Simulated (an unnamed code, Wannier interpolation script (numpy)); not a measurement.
# Strain and the Hall conductivities of Re

How sensitive is the Hall response of Re to the lattice?

Method: PBE, plane waves, spinors with spin–orbit coupling; Wannier interpolation on the unnamed code's states.

## (1) The structure

It takes space group P6_3/mmc (No. 194, hexagonal). The conventional cell has a = 2.761 Å, b = 2.761 Å, c = 4.458 Å, α = 90.00°, β = 90.00°, γ = 120.00°. Re has 12 Re at 2.74 to 2.76 Å nearest.

Coordinates:

```cif
data_structure
_symmetry_space_group_name_H-M 'P6_3/mmc'
_symmetry_Int_Tables_number 194
_cell_length_a 2.7608
_cell_length_b 2.7608
_cell_length_c 4.4582
_cell_angle_alpha 90.000
_cell_angle_beta 90.000
_cell_angle_gamma 120.000
_cell_volume 29.43
loop_
_atom_site_label
_atom_site_type_symbol
_atom_site_symmetry_multiplicity
_atom_site_Wyckoff_symbol
_atom_site_fract_x
_atom_site_fract_y
_atom_site_fract_z
_atom_site_occupancy
Re1 Re 2 c 0.33333 0.66667 0.25000 1
```

The cell is taken from the Crystallography Open Database. 

## (2) Self-consistent run, the unnamed code

Without spin–orbit coupling the spin Hall conductivity of a non-magnetic crystal vanishes, so the run uses two-component states. It also sets the energy scale for the windows of the Wannier step. A path through the zone is solved too, as a test for the model.

Contents of input.yaml:

```yaml
crystal:
  lattice:
    - [2.7608, 0.0, 0.0]
    - [-1.3804, 2.3909229348, 0.0]
    - [0.0, 0.0, 4.4582]
  atoms:
    - { symbol: Re, position: [0.3333333333, 0.6666666667, 0.25] }
    - { symbol: Re, position: [0.6666666667, 0.3333333333, 0.75] }
kpoints:
  mp_grid: { grid: [9, 9, 5] }
  band_path:
    path:
      - [0.0, 0.0, 0.0]
      - [0.5, 0.0, 0.0]
      - [0.3333333333, 0.3333333333, 0.0]
      - [0.0, 0.0, 0.0]
      - [0.0, 0.0, 0.5]
      - [0.5, 0.0, 0.5]
    npoints: 15
scf:
  occupations: { method: fermi_dirac, width: 0.05 }
  n_extra_bands: 24
  max_iter: 120
hamiltonian:
  xc: pbe
magnetization:
  noncollinear: true
  spin_orbit: true
output:
  write_bands: true
  eigenvalues: true
checkpoint:
  write: ck
```

On the command line:

```sh
$ dft run input.yaml --threads 4 --pin off --max-ram 9216MiB --backend cpu --events-out ev --progress --plain --runs-dir out
```

Numbers of over 12 decimals in the logs are rounded to 6 here.

The log of the run:

```text
scf.n_extra_bands = 24 over 30 filled bands (N_el = 30.0): the run solves 54 bands
Engine: dft, x86_64-unknown-linux-gnu
Pseudopotentials: kind: paw_fr
Pseudopotential: Re, paw_fr, valence charge 15, recommended cutoff 420 eV (normal), Re.paw#standard-fr
Functional definition: PBE
  parameter kappa = 0.804
  parameter beta = 0.066725
  exchange = pbe_x(kappa = kappa, mu = beta*pi^2/3)
[...]
k-point 0: bands = [... 26 lower, 22.8303, 22.8303, 23.6398, 23.6398, 24.1459, 24.1459, 24.5111, 24.5111, ... 20 higher]
  k-point 1: bands = [... 26 lower, 22.6199, 22.6199, 23.1979, 23.1979, 23.4996, 23.4996, 24.7744, 24.7744, ... 20 higher]
  k-point 2: bands = [... 26 lower, 22.1901, 22.1901, 22.4986, 22.4986, 22.8118, 22.8118, 25.9627, 25.9627, ... 20 higher]
  k-point 35: bands = [... 26 lower, 21.8395, 21.8395, 23.8000, 23.8000, 24.6923, 24.6923, 27.3633, 27.3633, ... 20 higher]
[key lines of the parts left out:]
SCF converged after 6 iterations
Magnetization: |M| = 0.0000 μB,  M = (+0.0000, +0.0000, +0.0000) μB
Free energy (F): -21789.986141 eV
Fermi energy:    23.982468 eV
```

Wall time 3.9 s (4 threads of Intel Xeon Platinum 8559C (Emerald Rapids), shared host); peak memory 0.5 GiB; 11 s of CPU time.

This step gave:

| Item | Value |
| --- | --- |
| Fermi energy | 23.98 eV |

The run, held to time reversal, converged; its Fermi energy lies at 23.98 eV on this program's zero.

## (3) Wannier functions

Hall sums need up to millions of k-points, far too many to solve directly. Wannier functions carry the Hamiltonian from a coarse mesh to any point. States in the frozen window are kept exactly on the mesh, and the wide outer window gives the s and p orbitals states to project on.

Trial orbitals: Re 6s, Re 6p and Re 5d (36 spinor functions). The windows are counted from the Fermi energy of the run before: outer to 41.4 eV above it, frozen to 3.0 eV.

input.yaml, the sections that differ from step 2:

```yaml
kpoints:
  mp_grid: { grid: [9, 9, 5] }
checkpoint:
  read: ck
output:
  wannier:
    kmesh: [6, 6, 3]
    projections:
      - { species: Re, l: s, shell: 6 }
      - { species: Re, l: p, shell: 6 }
      - { species: Re, l: d, shell: 5 }
    seedname: w
    disentanglement: { window: [14.0, 65.42], frozen_window: [14.0, 26.98] }
# crystal, scf, hamiltonian, magnetization: as in step 2
```

The log of the run:

```text
Re: the file doesn't list 6p, so it is added from the neutral free atom; the dataset's partial waves leave at most 3.3e-3 of an orbital's norm unspanned inside its sphere
[...]
Crystal: 2 atoms, lattice volume = 29.428 Å³
Basis set: ecut = 420 eV, 573 PW (Γ)
Bands: 54, of which v1, the nominal top of the filled ones, is band 30 counted from 1 (29 counted from 0)
[...]
k-point 0: bands = [... 26 lower, 22.8303, 22.8303, 23.6398, 23.6398, 24.1459, 24.1459, 24.5111, 24.5111, ... 20 higher]
  k-point 1: bands = [... 26 lower, 22.6199, 22.6199, 23.1979, 23.1979, 23.4996, 23.4996, 24.7744, 24.7744, ... 20 higher]
  k-point 2: bands = [... 26 lower, 22.1901, 22.1901, 22.4986, 22.4986, 22.8118, 22.8118, 25.9628, 25.9628, ... 20 higher]
  k-point 35: bands = [... 26 lower, 21.8395, 21.8395, 23.8000, 23.8000, 24.6923, 24.6923, 27.3633, 27.3633, ... 20 higher]
[key lines of the parts left out:]
SCF converged after 2 iterations
Magnetization: |M| = 0.0000 μB,  M = (+0.0000, +0.0000, +0.0000) μB
Free energy (F): -21789.986141 eV
Fermi energy:    23.982474 eV
```

Elapsed: 7.1 s, on 4 threads; peak memory 0.64 GiB.

The run wrote the overlaps, projections and energies for the next step.

## (4) Sums over the zone

Now the model is summed over the zone. Several meshes show the convergence; the finer ones use the symmetry of the state to skip equivalent points.

A script picks the subspace from the projections, lowers the spread by a short descent, and takes spin and orbital operators from the orthonormalised projections. Pairs of states closer than 0.02 eV are damped in the spin and orbital sums (the key broadening serves the optics alone). Meshes are rounded to multiples of the Wannier mesh, and the results are averaged over the point group, which imposes its zeros and equalities. The tops of the windows are set anew from the energies on the Wannier mesh. The key l_leaves_out drops the listed p shells from the orbital operator. 

Contents of berry.in:

```
seed = w
model = projections
fermi_energy = 23.98247
temperature = 100
threads = 4
electrons = 14
meshes = 30 30 15  60 60 30  90 90 45
reduce_mesh = true
outer_window = 14.0 64.48
frozen_window = 14.0 26.98
subspace_iterations = 15
spread_steps = 150
start = atomic
l_leaves_out = 3 4  # p shells of the metals
broadening = 0.2
bands_file = bands.tsv
path = 0 0 0  0.5 0 0  0.33333333 0.33333333 0  0 0 0  0 0 0.5  0.5 0 0.5
check_window = 1.5
```

On the command line:

```sh
$ python berry.py berry.in
```

The log of the run:

```text
Wannier interpolation of Berry-phase quantities

 bands 84, functions 36, k-points 108 (6 6 3), neighbours 8
 states in the outer window: 62 to 66; frozen: 14 to 20
 subspace: Omega_I = 33.4075 A^2 after 15 iterations; least singular value of the projections 5.86e-02; spread descent 150 steps; share on the trial orbitals 0.9887
 total spread 43.4690 A^2
   n      centre (A)                     spread (A^2)
   1   -0.1902    2.0786    1.0014     1.1940
   2    0.1911    2.0752    1.0057     1.1959
   3    1.5709    0.3149    3.2334     1.1951
   4    1.1874    0.3076    3.2334     1.1963
   5   -0.0723    1.9115    1.6735     1.2644
   6    0.0482    1.9144    1.6806     1.2682
[...]
sums are averaged over 48 operations of the point group (24 with time reversal)
 Fermi level of the model for 14 electrons at 100 K: 24.0220 eV (+40 meV from the typed one)

 bands on the path within 1.5 eV of the Fermi level: miss against the run's own, r.m.s. 19.3 meV, largest 113 meV (959 levels)
 model ready after 28 s

 anomalous Hall conductivity at the Fermi level (S/cm)
   mesh            T = 0: yz          zx          xy    |  T: yz          zx          xy       seconds   points summed
   30   30   15          0.0         0.0         0.0  |         0.0         0.0         0.0      10.5     13500
   60   60   30          0.0         0.0         0.0  |         0.0         0.0         0.0       6.8      9072
   90   90   45          0.0         0.0         0.0  |         0.0         0.0         0.0      17.9     23328
 mesh 30 30 15: spin Hall z:xy x:yz y:zx    -226.9    -526.8    -569.1; orbital    4035.6    4887.3    4389.5; Nernst   0.000   0.000   0.000
 mesh 60 60 30: spin Hall z:xy x:yz y:zx    -196.0    -475.8    -578.2; orbital    4078.1    4985.2    4419.8; Nernst   0.000   0.000   0.000
 mesh 90 90 45: spin Hall z:xy x:yz y:zx    -188.7    -459.7    -567.2; orbital    4070.9    4948.3    4435.8; Nernst   0.000   0.000   0.000
 largest part removed by the averaging on the shifted mesh 30 30 15 (noise of model and mesh): ahc 15, shc 40, ohc 33

 at the Fermi level, T = 100 K: states below 14.000, density of states 1.348 /eV a cell
[...]
plasma energies xx yy zz (eV):    6.215    6.215    6.926
[...]
spin Hall conductivity ((hbar/e) S/cm); rows current, columns field
   x         0.0        0.0        0.0
             0.0        0.0     -459.7
             0.0      567.2        0.0
   y         0.0        0.0      459.7
             0.0        0.0        0.0
          -567.2        0.0        0.0
   z         0.0     -188.7        0.0
           188.7        0.0        0.0
             0.0        0.0        0.0
 orbital (atom-centred) Hall conductivity ((hbar/e) S/cm); rows current, columns field
   x         0.0        0.0        0.0
             0.0        0.0     4948.3
             0.0    -4435.8        0.0
   y         0.0        0.0    -4948.3
             0.0        0.0        0.0
          4435.8        0.0        0.0
   z         0.0     4070.9        0.0
         -4070.9        0.0        0.0
             0.0        0.0        0.0
[...]
done after 63 s
```

Elapsed: 64 s, on 4 threads; peak memory 0.51 GiB; 3 min of CPU time.

Counting electrons on the dense mesh moves the Fermi energy by +40 meV from the typed one; the mesh and smearing of the self-consistent run and the miss of the model all enter. All sums of the script use the moved value.

The model follows the run's bands within 1.5 eV of the Fermi energy to 19 meV r.m.s. and 113 meV at worst, inside the 50 and 400 meV that were set as limits.

On the meshes from coarse to fine the spin Hall component z:xy at 100 K reads -227, -196 and -189 (hbar/e) S/cm. The last step changes it by about 4 %.

T = 100 K, mesh [90, 90, 45]. Spin Hall conductivity against shift of the Fermi energy, zero at the neutral filling; values in (hbar/e) S/cm:

```csv
shift of the Fermi energy (eV),z:xy,x:yz,y:zx
-1.50,-1181,-1670,-1747
-1.40,-1355,-1730,-1785
-1.35,-1379,-1638,-1696
-1.25,-1126,-1297,-1425
-1.20,-1113,-1205,-1364
-1.10,-1083,-1036,-1034
-1.00,-918,-779,-655
-0.95,-1116,-846,-885
-0.85,-1090,-1002,-1132
-0.75,-932,-914,-1118
-0.70,-776,-864,-1043
-0.60,-560,-733,-904
-0.55,-487,-658,-901
-0.45,-377,-583,-951
-0.35,-316,-467,-876
-0.30,-305,-513,-778
-0.20,-125,-616,-652
-0.10,-72.9,-649,-629
-0.05,-126,-543,-592
0.00,-189,-460,-567
0.05,-257,-421,-525
0.10,-276,-314,-485
0.20,-202,-120,-315
0.30,-182,-189,-324
0.35,-192,-236,-328
0.45,-233,-339,-348
0.55,-249,-385,-318
0.60,-274,-425,-323
0.70,-338,-419,-357
0.75,-353,-448,-344
0.85,-358,-448,-340
0.95,-349,-469,-302
1.00,-341,-459,-286
1.10,-314,-440,-285
1.20,-273,-403,-256
1.25,-248,-387,-259
1.35,-205,-371,-252
1.40,-185,-348,-243
1.50,-135,-336,-191
```

## (5) The state with spin–orbit coupling, the unnamed code

The cell is changed (axial strain +0.080, counted from the unstrained cell), and the chain is run anew.

The cell differs from the one that the last finished run ended in (a 2.761 → 2.657 Å, b 2.761 → 2.657 Å, c 4.458 → 4.815 Å).

input.yaml, the sections that differ from step 3:

```yaml
crystal:
  lattice:
    - [2.65658104, 0.0, 0.0]
    - [-1.32829052, 2.30066667, 0.0]
    - [0.0, 0.0, 4.814856]
  atoms:
    - { symbol: Re, position: [0.3333333333, 0.6666666667, 0.25] }
    - { symbol: Re, position: [0.6666666667, 0.3333333333, 0.75] }
kpoints:
  mp_grid: { grid: [9, 9, 5] }
  band_path:
    path:
      - [0.0, 0.0, 0.0]
      - [0.4999999998, 2.0e-10, 0.0]
      - [0.3333333332, 0.3333333337, 0.0]
      - [0.0, 0.0, 0.0]
      - [0.0, 0.0, 0.5]
      - [0.4999999998, 2.0e-10, 0.5]
    npoints: 15
output:
  write_bands: true
  eigenvalues: true
checkpoint:
  write: ck
# scf, hamiltonian, magnetization: as in step 3
```

On the command line:

```sh
$ dft run input.yaml --threads 4 --pin off --max-ram 9216MiB --backend cpu --events-out ev --progress --plain --runs-dir out
```

The log of the run:

```text
[...]
Crystal: 2 atoms, lattice volume = 29.428 Å³
Basis set: ecut = 420 eV, 575 PW (Γ)
Bands: 54, of which v1, the nominal top of the filled ones, is band 30 counted from 1 (29 counted from 0)
Symmetry: 24 space group operations + 24 with time reversal
[...]
k-points: 36 of 405
Projection manifold: j_resolved (fully-relativistic pseudo-atomic orbitals)
[...]
k-point 0: bands = [... 26 lower, 22.9892, 22.9892, 23.3238, 23.3238, 23.5704, 23.5704, 25.1441, 25.1441, ... 20 higher]
  k-point 1: bands = [... 26 lower, 22.6278, 22.6278, 22.9388, 22.9388, 23.4130, 23.4130, 25.4766, 25.4766, ... 20 higher]
  k-point 2: bands = [... 26 lower, 22.4120, 22.4120, 22.9442, 22.9442, 23.1310, 23.1310, 26.2051, 26.2051, ... 20 higher]
  k-point 35: bands = [... 26 lower, 21.9052, 21.9052, 23.4980, 23.4980, 24.1963, 24.1963, 27.3978, 27.3978, ... 20 higher]
[key lines of the parts left out:]
SCF converged after 7 iterations
Magnetization: |M| = 0.0000 μB,  M = (+0.0000, +0.0000, +0.0000) μB
Free energy (F): -21789.546998 eV
Fermi energy:    24.290079 eV
```

Run time: 3.2 s. Hardware: 4 threads; peak memory 0.5 GiB; 12 s of CPU time.

This step gave:

| Quantity | Value |
| --- | --- |
| Fermi energy | 24.29 eV |

The run, held to time reversal, converged; its Fermi energy lies at 24.29 eV on this program's zero.

## (6) Overlaps and projections

The Wannier step is made anew for this run.

Trial orbitals: Re 6s, Re 6p and Re 5d (36 spinor functions). The windows are counted from the Fermi energy of the run before: outer to 41.4 eV above it, frozen to 3.0 eV.

input.yaml, the sections that differ from step 5:

```yaml
kpoints:
  mp_grid: { grid: [9, 9, 5] }
checkpoint:
  read: ck
output:
  wannier:
    kmesh: [6, 6, 3]
    projections:
      - { species: Re, l: s, shell: 6 }
      - { species: Re, l: p, shell: 6 }
      - { species: Re, l: d, shell: 5 }
    seedname: w
    disentanglement:
      window: [14.02, 65.72]
      frozen_window: [14.02, 27.29]
      conv_tol: 1.0e-07
      mix: 1.0
    minimise: true
    conv_tol: 1.0e-05
    max_iter: 1500
    write_tb: true
# crystal, scf, hamiltonian, magnetization: as in step 5
```

The log of the run:

```text
[...]
Crystal: 2 atoms, lattice volume = 29.428 Å³
Basis set: ecut = 420 eV, 575 PW (Γ)
Bands: 54, of which v1, the nominal top of the filled ones, is band 30 counted from 1 (29 counted from 0)
Symmetry: 24 space group operations + 24 with time reversal
[...]
k-points: 36 of 405
Projection manifold: j_resolved (fully-relativistic pseudo-atomic orbitals)
[...]
WARN: <dir> 1438 periodic images of 1396 elements of H(R) lie 4.88e-4 to 1.95e-3 Å beyond their element's nearest image, near the 9.77e-4 Å window within which an element is shared among its images; whether they share it moves the interpolated H(k) by 3.0e-2 eV (Frobenius norm, root mean square over the Brillouin zone); at the model's own mesh points H(k) does not change
[key lines of the parts left out:]
SCF converged after 2 iterations
Magnetization: |M| = 0.0000 μB,  M = (+0.0000, +0.0000, +0.0000) μB
Free energy (F): -21789.546998 eV
Fermi energy:    24.290085 eV
```

It took 25 s on 4 threads; peak memory 0.93 GiB.

Read from the output:

| Quantity | Value |
| --- | --- |
| gauge-invariant spread | 32.62 Å² |
| total spread | 42.19 Å² |
| line searches of the spread | 106 |
| subspace iterations | 575 |
| mean miss of frozen states between mesh points | 0.005055 eV |

## (7) Berry-phase sums

The script again builds its own model from the overlaps and sums it.

Contents of berry.in:

```
seed = w
model = projections
fermi_energy = 24.29008
temperature = 100
threads = 4
electrons = 14
meshes = 30 30 15  60 60 30  90 90 45
reduce_mesh = true
outer_window = 14.02 65.40
frozen_window = 14.02 27.29
subspace_iterations = 15
spread_steps = 150
start = atomic
broadening = 0.05
bands_file = bands.tsv
path = 0 0 0  0.5 2e-10 0  0.33333333 0.33333333 0  0 0 0  0 0 0.5  0.5 2e-10 0.5
check_window = 1.5
```

On the command line:

```sh
$ python berry.py berry.in
```

The log of the run:

```text
Wannier interpolation of Berry-phase quantities

 bands 86, functions 36, k-points 108 (6 6 3), neighbours 8
 states in the outer window: 62 to 68; frozen: 14 to 22
 subspace: Omega_I = 32.9976 A^2 after 15 iterations; least singular value of the projections 4.01e-02; spread descent 150 steps; share on the trial orbitals 0.9891
 total spread 42.4091 A^2
   n      centre (A)                     spread (A^2)
   1    0.3061    1.9674    0.7206     1.2536
   2    0.3086    1.9685    0.7236     1.2518
   3    1.5971    0.3063    3.1056     1.2672
   4    1.6287    0.3333    3.1241     1.2500
   5    0.2209    2.0006    1.7108     1.2559
   6    0.2178    2.0002    1.7113     1.2569
[...]
sums are averaged over 48 operations of the point group (24 with time reversal)
 Fermi level of the model for 14 electrons at 100 K: 24.2809 eV (-9 meV from the typed one)

 bands on the path within 1.5 eV of the Fermi level: miss against the run's own, r.m.s. 8.8 meV, largest 40 meV (808 levels)
 model ready after 30 s

 anomalous Hall conductivity at the Fermi level (S/cm)
   mesh            T = 0: yz          zx          xy    |  T: yz          zx          xy       seconds   points summed
   30   30   15          0.0         0.0         0.0  |         0.0         0.0         0.0      10.7     13500
   60   60   30          0.0         0.0         0.0  |         0.0         0.0         0.0       7.2      9072
   90   90   45          0.0         0.0         0.0  |         0.0         0.0         0.0      17.1     23328
 mesh 30 30 15: spin Hall z:xy x:yz y:zx      81.9   -1059.0    -462.2; orbital    5506.1    5732.0    5694.1; Nernst   0.000   0.000   0.000
 mesh 60 60 30: spin Hall z:xy x:yz y:zx     120.9   -1077.3    -500.5; orbital    5533.5    5801.9    5666.5; Nernst   0.000   0.000   0.000
 mesh 90 90 45: spin Hall z:xy x:yz y:zx     129.9   -1115.8    -495.7; orbital    5541.2    5789.8    5668.1; Nernst   0.000   0.000   0.000
 largest part removed by the averaging on the shifted mesh 30 30 15 (noise of model and mesh): ahc 22, shc 75, ohc 99

 at the Fermi level, T = 100 K: states below 13.999, density of states 1.952 /eV a cell
[...]
plasma energies xx yy zz (eV):    7.348    7.348    8.385
[...]
spin Hall conductivity ((hbar/e) S/cm); rows current, columns field
   x         0.0        0.0        0.0
             0.0        0.0    -1115.8
             0.0      495.7        0.0
   y         0.0        0.0     1115.8
             0.0        0.0        0.0
          -495.7        0.0        0.0
   z         0.0      129.9        0.0
          -129.9        0.0        0.0
             0.0        0.0        0.0
 orbital (atom-centred) Hall conductivity ((hbar/e) S/cm); rows current, columns field
   x         0.0        0.0        0.0
             0.0        0.0     5789.8
             0.0    -5668.1        0.0
   y         0.0        0.0    -5789.8
             0.0        0.0        0.0
          5668.1        0.0        0.0
   z         0.0     5541.2        0.0
         -5541.2        0.0        0.0
             0.0        0.0        0.0
[...]
done after 65 s
```

It took 66 s on 4 threads; peak memory 0.53 GiB; 3 min of CPU time.

The model follows the run's bands within 1.5 eV of the Fermi energy to 8.8 meV r.m.s. and 40 meV at worst, inside the 50 and 400 meV that were set as limits.

On the meshes from coarse to fine the spin Hall component z:xy at 100 K reads 82, 121 and 130 (hbar/e) S/cm. The last step changes it by about 7 %.

(Part 1 of 2 ends here.)

[Logs and program files are shortened in this print: banners, set-up blocks, solver, clock and traceback lines can be left out without a mark of their own.]

[Logs are printed without paths, hosts, clocks, repeated set-up lines and the standing remarks that a program may print on its own settings, such as how far it seeks lower states.]

[Hosts, paths, dates, database ids (printed as entryN), source tags and the programs' standing remarks are cut or masked in the printed files.]

[Where a cell is said to come from a database of computed structures, the database is the Materials Project.]

[Lattice constants of own cells that a recipe calls measured were typed without a cited source.]
